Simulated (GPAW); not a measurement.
## Ca3BiN (Pm-3m): G0W0 on several meshes in GPAW

Aim: the GW shift of Ca3BiN (Pm-3m) against the k mesh.

Method: LDA and many-body steps on it, plane waves, in GPAW 26.7.0.

Report form: the programs' logs are mostly left out.

## (1) Starting point

The structure is cubic, space group Pm-3m (No. 221). Conventional cell: a = 4.888 Å, b = 4.888 Å, c = 4.888 Å, α = 90.00°, β = 90.00°, γ = 90.00°. Nearest to Ca lie 2 N at 2.44 Å. Nearest to Bi lie 12 Ca at 3.46 Å. N has 6 Ca at 2.44 Å nearest. Farther neighbours and most contacts between anions are not listed.

Coordinates:

```xyz
5
Lattice="4.8884 0.0000 0.0000 0.0000 4.8884 0.0000 0.0000 0.0000 4.8884" Properties=species:S:1:pos:R:3 pbc="T T T"
Ca    0.0000    2.4442    2.4442
Ca    2.4442    0.0000    2.4442
Ca    2.4442    2.4442    0.0000
Bi    0.0000    0.0000    0.0000
N     2.4442    2.4442    2.4442
```

The cell and positions come from the Crystallography Open Database and are kept as given unless a step says otherwise. Spin-orbit coupling is left out unless a step names it.

## (2) Empty states on the mesh, 2×2×2 mesh, 403 bands

This step: GPAW 26.7.0; DFT, LDA, plane waves, PAW.

The sums over transitions need many empty states on a uniform mesh; this step solves for them.

run.py reads:

```python
import json
import numpy as np
from gpaw.mpi import world
from gpaw import GPAW

calc = GPAW('gs.gpw').fixed_density(kpts={'size': (2, 2, 2), 'gamma': True},
    parallel={'domain': 1, 'band': 1},
    txt='nscf.txt')
calc.diagonalize_full_hamiltonian(nbands=403)
calc.write('full.gpw', mode='all')
res = {}
kpts = calc.get_ibz_k_points()
res['kpts'] = kpts
res['eigenvalues'] = [calc.get_eigenvalues(kpt=k) for k in range(len(kpts))]
res['n_electrons'] = calc.get_number_of_electrons()

if world.rank == 0:
    with open('result.json', 'w') as f:
        json.dump(res, f, default=lambda x: x.tolist())
```

Launch:

```
> mpirun -n 4 gpaw python run.py
```

It took 56 s on 4 MPI ranks of Intel Xeon Platinum 8175M at 2.50GHz (Skylake/Cascade Lake), shared host; peak memory 4.6 GiB.

Numbers from this step:

```yaml
gap: 0.3666 eV
k_of_the_valence_top: 0, 0, 0
k_of_the_conduction_bottom: 0, 0, 0
least_direct_gap: 0.3666 eV
k_points_computed: 4
lowest_point_of_the_top_converged_band_above_the_valence_top: 114.6341 eV
```

On this mesh the gap is 0.367 eV.

## (3) 2×2×2

Now the one-shot GW correction: screening in the RPA, then the self-energy of the levels asked for.

This step: G0W0 on LDA, plane waves, PAW.

run.py reads:

```python
import json
import numpy as np
from gpaw.mpi import world
from gpaw.response.g0w0 import G0W0

gw = G0W0('full.gpw',
    filename='gw',
    kpts=[0],
    bands=(23, 27),
    ecut=39,
    nbands=64,
    integrate_gamma='WS',
    ppa=True)
gw.calculate()
res = {mode: {k: v for k, v in r.items() if k != 'sigma_eskwn'}
       for mode, r in gw.all_results.items()}

if world.rank == 0:
    with open('result.json', 'w') as f:
        json.dump(res, f, default=lambda x: x.tolist())
```

Launch:

```
> mpirun -n 4 gpaw python run.py
```

Elapsed: 11 s, on 4 MPI ranks; peak memory 1.4 GiB; 44 s of CPU time.

This step gave:

```yaml
g0w0_gap_on_the_points_computed: 0.8930 eV
least_direct_g0w0_gap_on_the_computed_points: 0.8930 eV
z_at_the_valence_top: 0.7857
z_at_the_conduction_bottom: 0.8025
starting_gap_on_the_mesh: 0.3666 eV
k_of_the_valence_top: 0, 0, 0
k_of_the_conduction_bottom: 0, 0, 0
```

The gap on the mesh goes from 0.37 eV to 0.89 eV, a correction of +0.53 eV.

## (4) Empty states on the mesh, 4×4×4 mesh, 74 bands

This step: DFT, LDA, plane waves, PAW.

run.py reads:

```python
import json
import numpy as np
from gpaw.mpi import world
from gpaw import GPAW

calc = GPAW('gs.gpw').fixed_density(kpts={'size': (4, 4, 4), 'gamma': True},
    nbands=86,
    convergence={'bands': 74},
    txt='nscf.txt')
calc.write('full.gpw', mode='all')
res = {}
kpts = calc.get_ibz_k_points()
res['kpts'] = kpts
res['eigenvalues'] = [calc.get_eigenvalues(kpt=k) for k in range(len(kpts))]
res['n_electrons'] = calc.get_number_of_electrons()

if world.rank == 0:
    with open('result.json', 'w') as f:
        json.dump(res, f, default=lambda x: x.tolist())
```

Launch:

```
> mpirun -n 4 gpaw python run.py
```

Elapsed: 21 s, on 4 MPI ranks; peak memory 0.84 GiB.

Numbers from this step:

```yaml
gap: 0.3666 eV
k_of_the_valence_top: 0, 0, 0
k_of_the_conduction_bottom: 0, 0, 0
least_direct_gap: 0.3666 eV
k_points_computed: 10
lowest_point_of_the_top_converged_band_above_the_valence_top: 22.57 eV
```

On this mesh the gap is 0.367 eV.

## (5) 4×4×4

This step: G0W0 on LDA, plane waves, PAW.

run.py reads:

```python
import json
import numpy as np
from gpaw.mpi import world
from gpaw.response.g0w0 import G0W0

gw = G0W0('full.gpw',
    filename='gw',
    kpts=[0],
    bands=(23, 27),
    ecut=39,
    nbands=64,
    integrate_gamma='WS',
    ppa=True)
gw.calculate()
res = {mode: {k: v for k, v in r.items() if k != 'sigma_eskwn'}
       for mode, r in gw.all_results.items()}

if world.rank == 0:
    with open('result.json', 'w') as f:
        json.dump(res, f, default=lambda x: x.tolist())
```

Launch:

```
> mpirun -n 4 gpaw python run.py
```

Wall time 44 s (4 MPI ranks); peak memory 1.9 GiB.

This step gave:

```yaml
g0w0_gap_on_the_points_computed: 0.8352 eV
least_direct_g0w0_gap_on_the_computed_points: 0.8352 eV
z_at_the_valence_top: 0.7847
z_at_the_conduction_bottom: 0.7996
starting_gap_on_the_mesh: 0.3666 eV
k_of_the_valence_top: 0, 0, 0
k_of_the_conduction_bottom: 0, 0, 0
```

Against G0W0 in GPAW (2×2×2 mesh, 64 bands, screening to 39 eV, Godby-Needs plasmon pole), the gap moves by −0.058 eV.

## (6) Side by side

Times are wall times on 4 MPI ranks of Intel Xeon Platinum 8175M at 2.50GHz (Skylake/Cascade Lake), shared host, good to a factor of about two.

```csv
run,mesh,bands,screening cutoff (eV),DFT gap (eV),gap on the mesh (eV),direct (eV),time
2×2×2,2×2×2,64,39,0.367,0.893,0.893,11 s
4×4×4,4×4×4,64,39,0.367,0.835,0.835,44 s
```

## (7) What came out

| Item | Value |
| --- | --- |
| 2×2×2 | 0.893 eV |
| 4×4×4 | 0.835 eV |
| known limits | not at the basis limit; model gap, bands may invert with spin-orbit coupling; no spin-orbit coupling; coarse k mesh |

**Reading.** 4×4×4: −0.058 eV against 2×2×2. Bands and cutoff are finite, so the gap is not at the basis limit. The miss can reach some tenths of an eV and take either sign; the mesh is an error of its own. These stock PAW sets were not made for GW. In the G0W0 runs levels were corrected at 1 k point alone, so a gap called «on the mesh» is the least over those, and an edge elsewhere would be missed. The 2×2×2 mesh is coarse for this cell, which bears on the long-range parts of exchange and screening. Mesh or cutoff lie under what a gap needs, so these runs test behaviour and cost; their gaps are not to be quoted. Where an edge is built on 6p states of lead, bismuth or thallium, scalar-relativistic gaps usually stand too wide, by a few tenths to over one eV. With atoms this heavy and so narrow a gap, spin-orbit coupling can invert the bands. These scalar-relativistic gaps are then model values, not to be set against experiment, and a spin-orbit change taken from DFT can't simply be added.

[Paths, hosts, dates, memory and timing lines, banners, echoed tables and standing remarks are left out of the program output.]

[Logs are printed without paths, hosts, clocks, repeated set-up lines and the standing remarks that a program may print on its own settings, such as how far it seeks lower states.]

[Runs of the session that timed out or met a known fault of the program may be left out.]

[Hosts, paths, dates, database ids (printed as entryN), source tags and the programs' standing remarks are cut or masked in the printed files.]
